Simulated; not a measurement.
Consider SnPHO3 (Cc).

```xyz
12
Lattice="3.5379 -6.1734 0.0000 3.5379 6.1734 0.0000 -2.4065 0.0000 4.0161" Properties=species:S:1:pos:R:3 pbc="T T T"
Sn    0.5376    4.4633    3.7804
Sn    1.7409   -4.4633    1.7724
H     0.3694   -0.6826    3.6022
H     1.5726    0.6826    1.5941
P     3.2910   -1.6849    0.4375
P     2.0877    1.6849    2.4456
O     3.8374   -0.9609    1.6830
O     2.6342    0.9609    3.6910
O     2.0889   -2.6081    0.6988
O     0.8857    2.6081    2.7068
O     2.0082   -2.4287    3.6814
O     3.2114    2.4287    1.6733
```

Geometry: measured cell, ions relaxed with PBE. The runs that relaxed it are not among those shown.

Gaps computed with an electronic-structure code without a self-energy: LDA 3.46 eV, PBE 3.57 eV, PBE0 5.26 eV and DDH-PBE0 5.46 eV.

**Question.** What gap should G0W0 on PBE give (2×2×4 mesh, 806 empty bands, screening to 160 eV, PAW set soft_1 files)?

About 5.27 eV: on its mesh the run moves the gap from 3.60 eV by +1.70 eV, and the mesh misses the edges by 0.02 eV. Among the scalar-relativistic levels given, PBE0 is nearest (−0.01 eV). Bands and cutoff are finite, so the gap is not at the basis limit. The miss can reach some tenths of an eV and take either sign; the mesh is an error of its own. The 2×2×4 mesh is coarse for this cell (its supercell is 14 Å along the shortest edge). The RPA ε∞ on it, from the PBE start, is 3.27, 3.39 and 3.44; such meshes misread the long-range screening, most where the gap is narrow. The many-body steps are scalar-relativistic: spin-orbit coupling is not in them.

Wall times in the study that this comes from, which may hold more runs than are used here (SnPHO3, 12 atoms, cutoff 420 eV), all on 1 × NVIDIA H100 80GB HBM3 (shared by up to 6 runs) with 2 threads of AMD EPYC 7R13 (Zen 3), shared host:

| run | level | k-mesh | empty bands | screening cutoff | frequencies | wall time |
| --- | --- | --- | --- | --- | --- | --- |
| SCF and bands | PBE | 4×4×6 | – | – | – | 11 s |
| G0W0 | PBE | 2×2×4 | 806 | 160 eV | contour deformation | 31 s |
| SCF and bands | PBE0 | 4×4×4 | – | – | – | 74 s |
| SCF and bands | LDA | 4×4×6 | – | – | – | 13 s |
| SCF and bands | dielectric-dependent PBE0 | 4×4×4 | – | – | – | 100 s |

[Paths, hosts, dates, memory and timing lines, banners, echoed tables and standing remarks are left out of the program output.]

[Logs are printed without paths, hosts, clocks, repeated set-up lines and the standing remarks that a program may print on its own settings, such as how far it seeks lower states.]

[Runs of the session that timed out or met a known fault of the program may be left out.]

[Cells called generated may have been cut or substituted from an entry of the Crystallography Open Database or the Materials Project.]

[Hosts, paths, dates, database ids (printed as entryN), source tags and the programs' standing remarks are cut or masked in the printed files.]
